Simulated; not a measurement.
## Cs2HfF6 (P-3m1):V_Cs, thermodynamic levels from a 216-atom cell

Charge states of V_Cs in Cs2HfF6 (P-3m1), set against the band edges. Model: a cell of 216 host atoms with 1 Cs taken out.

Main program and level: unnamed code; place-levels on r2SCAN runs: charge-transition levels and formation energies with image-charge correction and potential alignment at the atomic sites.

## Step 1: The starting structure

The cell holds 215 atoms: 47 Cs, 24 Hf and 144 F. Cell: a = 16.196 Å, b = 16.196 Å, c = 19.146 Å, α = 66.8°, β = 66.8°, γ = 86.1°. It derives from Cs2HfF6 (space group P-3m1). Nearest the centre at fractional (0.492, 0.659, 0.449): F172 at 3.11 Å, F188 at 3.11 Å, F186 at 3.11 Å, F68 at 3.22 Å, F194 at 3.22 Å, F196 at 3.22 Å, F89 at 3.22 Å, F87 at 3.22 Å.

Screening for the image-charge correction: ε∞ = (2.36, 2.36, 2.28), ε0 = (9.23, 9.23, 9.70), computed on the host (DFPT, PBEsol).

The cell's shortest repeat is 16.2 Å.

## Step 2: Charge states

A transition level is the Fermi level at which two charge states cost the same, so each charge needs its own total energy.

The cell holds 1 electron more than the neutral one, with a uniform background that keeps it neutral on the whole.

One of the inputs; charge, spin and start change from state to state.

qm1.ideal/input.yaml reads:

```yaml
crystal:
  lattice:
    - [-3.19098311, 5.52694487, 4.98440618]
    - [6.38196622, 0.0, 4.98440618]
    - [3.19098311, 5.52694487, 0.0]
  atoms:
    - { symbol: Cs, position: [0.015094, 0.681761, 0.651573] }
    - { symbol: Cs, position: [0.515094, 0.181761, 0.151573] }
    - { symbol: Cs, position: [0.484906, 0.818239, 0.848427] }
    - { symbol: Cs, position: [0.984906, 0.318239, 0.348427] }
    - { symbol: Hf, position: [0.0, 0.0, 0.0] }
    - { symbol: Hf, position: [0.5, 0.5, 0.5] }
    - { symbol: F, position: [0.040308, 0.737598, 0.111047] }
    - { symbol: F, position: [0.540308, 0.237598, 0.611047] }
    - { symbol: F, position: [0.313275, 0.46463, 0.384015] }
    - { symbol: F, position: [0.813275, 0.96463, 0.884015] }
    - { symbol: F, position: [0.313275, 0.46463, 0.83808] }
    - { symbol: F, position: [0.813275, 0.96463, 0.33808] }
    - { symbol: F, position: [0.459692, 0.762402, 0.388953] }
    - { symbol: F, position: [0.959692, 0.262402, 0.888953] }
    - { symbol: F, position: [0.186725, 0.03537, 0.115985] }
    - { symbol: F, position: [0.686725, 0.53537, 0.615985] }
    - { symbol: F, position: [0.186725, 0.03537, 0.66192] }
    - { symbol: F, position: [0.686725, 0.53537, 0.16192] }
  supercell: [2, 2, 3]
  defects: [{ vacancy: 75 }]
total_charge: -1
basis:
  ecutwfc: 500
  xc_grid: 2
hamiltonian:
  xc: r2scan
kpoints:
  mp_grid: { grid: [1, 1, 1] }
scf:
  occupations: { method: fermi_dirac, width: 0.01 }
  max_iter: 100
output:
  forces: true
  charged_corrections:
    epsilon: [2.36, 2.36, 2.28]
    static_epsilon: [9.23, 9.23, 9.7]
    defect_position: [0.492796, 0.659463, 0.449247]
  eigenvalues: true
checkpoint:
  write: "../qm1.ideal.run"
  compress: false
  write_wavefunctions: false
  write_every: 100000
```

Launch:

```bash
> dft run input.yaml --threads 32 --pin off --max-ram 84787MiB --backend cuda --events-out ev --progress --plain --runs-dir out --max-vram 78GiB
```

The energy is taken again at one point at (¼, ¼, ¼), on the structure that the input names.

The run of this state that the levels use, under r2SCAN:

qm1.quarter/input.yaml reads:

```yaml
crystal:
  checkpoint: "../qm1.relax.run"
  host: checkpoint
total_charge: -1
basis:
  ecutwfc: 500
  xc_grid: 2
hamiltonian:
  xc: r2scan
kpoints:
  mp_grid: { grid: [1, 1, 1], shift: [0.25, 0.25, 0.25] }
scf:
  occupations: { method: fermi_dirac, width: 0.01 }
  max_iter: 100
output:
  forces: true
  charged_corrections:
    epsilon: [2.36, 2.36, 2.28]
    static_epsilon: [9.23, 9.23, 9.7]
    defect_position: [0.492796, 0.659463, 0.449247]
  eigenvalues: true
  eigenstates: { localisation: true }
checkpoint:
  read: "../qm1.relax.run"
  write: "../qm1.quarter.run"
  compress: false
  write_wavefunctions: false
  write_every: 100000
```

First single points under r2SCAN at the zone centre alone; times on 1 × NVIDIA GB200 with 32 threads of Arm Neoverse V2, shared host:

| charge | moment (μB) | occupations | outcome | time |
| --- | --- | --- | --- | --- |
| −1 | 0 | fermi-dirac | converged | 5.6 s |
| 0 | 1 | fermi-dirac | converged | 26 s |

Relaxations under r2SCAN at the zone centre alone; times on 1 × NVIDIA GB200 with 32 threads of Arm Neoverse V2, shared host:

| charge | moment (μB) | occupations | outcome | steps | largest displacement against the far atoms (Å) | time |
| --- | --- | --- | --- | --- | --- | --- |
| −1 | 0 | fixed | converged | 6 | 0.24 | 24 s |
| 0 | 1 | fixed | not converged | 1 | - | 49 s |
| 0 | 1 | fermi-dirac | converged | 5 | 0.20 | 60 s |

Single points under r2SCAN at one point at (¼, ¼, ¼); times on 1 × NVIDIA GB200 with 32 threads of Arm Neoverse V2, shared host:

| charge | moment (μB) | occupations | outcome | time |
| --- | --- | --- | --- | --- |
| −1 | 0 | fermi-dirac | converged | 14 s |
| 0 | 1 | fermi-dirac | converged | 40 s |

Distances (Å) from the ideal centre to the nearest atoms after relaxation with r2SCAN:

| charge | moment (μB) | 1. | 2. | 3. | 4. | 5. | 6. |
| --- | --- | --- | --- | --- | --- | --- | --- |
| −1 | 0 | F 3.20 | F 3.20 | F 3.20 | F 3.34 | F 3.34 | F 3.35 |
| 0 | 1 | F 3.19 | F 3.19 | F 3.19 | F 3.33 | F 3.33 | F 3.34 |

## Step 3: place-levels, r2SCAN, the zone centre alone

levels.ideal.yaml reads:

```yaml
host:
  run: host.ideal.run
states: [qm1.ideal.run, q0_M1.ideal.run]
chemical_potentials:
  Cs:
    energy: -5685.927204
    dataset: <sha256 of the dataset>
```

Launch:

```bash
> dft place-levels levels.ideal.yaml -- --threads 32 --pin off --max-ram 84787MiB
```

Numbers of over 12 decimals in the logs are rounded to 6 here.

The log of the run:

```text
(0/-1) 0.902 eV above the valence edge, 7.369 eV under the conduction edge; its two readings part by 0.002 eV
formation energy of charge 0: +8.210 eV with the Fermi level at the valence edge
formation energy of charge -1: +9.112 eV with the Fermi level at the valence edge
  edges by r2scan, gap 8.270 eV; the host is sampled to repeats of 16.20 Å
[... the lines on each state left out ...]
```

Wall time 0.16 s (32 threads of Arm Neoverse V2, shared host).

Under r2SCAN the gap is 8.27 eV, (0/−1) 0.90 eV.

## Step 4: place-levels, r2SCAN, one point at (¼, ¼, ¼)

A charged cell interacts with its images and the background, and its potential has another zero than the host's. place-levels removes the first by a point-charge model, screened by the static dielectric constant since the ions have relaxed around the charge, and the second by comparing potentials at atoms far from the defect.

The host is a run of the defect-free crystal in the same cutoffs, grids and k-points, so that basis and sampling errors cancel in part in the differences. The host is run in a cell of 18 atoms on a matching mesh. Its band edges are searched through the zone by a band path, so the gap is smaller than, or equal to, that on the mesh. Chemical potentials are energies per atom of Cs (bcc), run with the same functional and cutoff.

levels.quarter.yaml reads:

```yaml
host:
  run: host.quarter.run
states: [qm1.quarter.run, q0_M1.quarter.run]
geometry_from:
  qm1.quarter.run: qm1.relax.run
  q0_M1.quarter.run: q0_M1.relax_smeared.run
  host.quarter.run: host.relax.run
chemical_potentials:
  Cs:
    energy: -5685.927204
    dataset: <sha256 of the dataset>
```

Launch:

```bash
> dft place-levels levels.quarter.yaml -- --threads 32 --pin off --max-ram 84787MiB
```

The log of the run:

```text
(0/-1) 0.182 eV above the valence edge, 8.089 eV under the conduction edge
formation energy of charge 0: +7.942 eV with the Fermi level at the valence edge
formation energy of charge -1: +8.124 eV with the Fermi level at the valence edge
  edges by r2scan, gap 8.270 eV; the host is sampled to repeats of 19.61 Å
  the defect's cells are sampled to repeats of 19.61 Å, like sampling
  charge 0: +0.000 eV for its dipole among its images, +0.000 omitted
  states[1] (q0_M1.quarter.run): levels filled in part (TS 0.033 eV): its energy is of no whole electron's
  charge -1: -761812.3315 eV with its correction of +0.246 eV, at epsilon [9.23, 9.23, 9.7], aligned at sites: -0.1094 eV, mean over 108 atomic sites at or beyond 8.10 Å from the host's site at [0.4925, 0.6591, 0.4495] by the defect at [0.4928, 0.6595, [...]
  of states[1] (q0_M1.quarter.run): its displacements don't fall off away from the defect: farther atoms stand 0.011 Å off the host's places. [...]
  of states[0] (qm1.quarter.run): how wide its charge is, is not read beside other atoms or cores, and a band state would take no correction. [...]
```

Wall time 0.27 s (32 threads).

Under r2SCAN the gap is 8.27 eV, (0/−1) 0.18 eV.

Levels between the charges placed, in eV above the valence top:

|  | gap (eV) | (0/−1) |
| --- | --- | --- |
| r2SCAN | 8.27 | 0.18 |

Corrections by state:

| charge | moment (μB) | image terms and alignment (eV) | band filling (eV) | ε used | over the lowest of its charge, as the program ranks them, band filling apart (eV) |
| --- | --- | --- | --- | --- | --- |
| 0 | 1.0 | 0.000 | - | - | 0.000 |
| −1 | 0.0 | 0.246 | - | principal values (9.23, 9.23, 9.70) | 0.000 |

From the program's caveats on the states, each cut to its opening words:

- charge 0 (1 μB): its displacements don't fall off away from the defect: farther atoms stand 0.011 Å off the host's places
- charge 0 (1 μB): flagged: stability check not made
- charge −1: how wide its charge is, is not read beside other atoms or cores, and a band state would take no correction

Chemical potentials of the elements' reference phases, run alike. Formation energy by charge state (elemental references; gap 8.27 eV):

| charge | at valence top (eV) | at conduction bottom (eV) | correction included (eV) |
| --- | --- | --- | --- |
| 0 | 7.94 | 7.94 | 0.00 |
| −1 | 8.12 | -0.15 | 0.25 |

| Fermi level (eV) | lowest formation energy (eV) |
| --- | --- |
| 0.00 | 7.94 |
| 0.75 | 7.37 |
| 1.50 | 6.62 |
| 2.25 | 5.87 |
| 3.00 | 5.12 |
| 3.76 | 4.37 |
| 4.51 | 3.61 |
| 5.27 | 2.86 |
| 6.02 | 2.11 |
| 6.77 | 1.36 |
| 7.52 | 0.60 |
| 8.27 | -0.15 |

## Step 5: The ladder

Levels between neighbouring charges, in eV above each run's own valence top:

|  | gap (eV) | (0/−1) | GPU time a state at this stage (restarts are quicker than cold starts) |
| --- | --- | --- | --- |
| r2SCAN on ideal sites, zone centre alone | 8.27 | 0.90 | 16 s |
| r2SCAN, (¼, ¼, ¼) | 8.27 | 0.18 | 27 s |

## Step 6: Outcome

| Item | Value |
| --- | --- |
| gap of the host | 8.27 eV (r2SCAN) |
| level (0/minus 1) | 0.18 eV above the valence top |
| lowest of the charges placed, just above the valence top (0.02 eV) | 0 |
| lowest of the charges placed, just below the conduction bottom (0.02 eV) | −1 |
| lowest formation energy at mid-gap of the charges run, elemental references | 3.99 eV |

Of the charges placed (−1 and 0), the lowest changes at 0.18 eV (0/−1) above the valence top, in a gap of 8.27 eV. (0/−1) lies nearer to a band edge than the share of the finite-size correction in it (0.25 eV), and that correction holds for a localised charge alone. Charges above 0 and below −1 were not placed, so these runs say nothing of levels that involve them. States placed: 0 at 1 μB; −1 at 0 μB. Other spin states or structures, where not listed, weren't placed. Limits: one k-point off the zone centre stands for the whole zone; r2SCAN makes the gap too small and tends to spread out bound carriers; where a gas molecule sets a chemical potential or the host's formation energy, its binding is uncorrected; spin–orbit coupling, which can matter with heavy atoms, is left out.

[Logs are printed without paths, hosts, clocks, repeated set-up lines and the standing remarks that a program may print on its own settings, such as how far it seeks lower states.]

[Hosts, paths, dates, database ids (printed as entryN), source tags and the programs' standing remarks are cut or masked in the printed files.]

[Where a table of states has a column of steps, it counts the stored structures, which are thinned; the runs took as many ionic steps or more.]

[A defect's name tells the site on which it was built; relaxed atoms can leave that site.]

[For some hosts the program warned that the k-mesh of the response run may be too coarse for force constants and the static dielectric constant; such warnings are not shown here.]
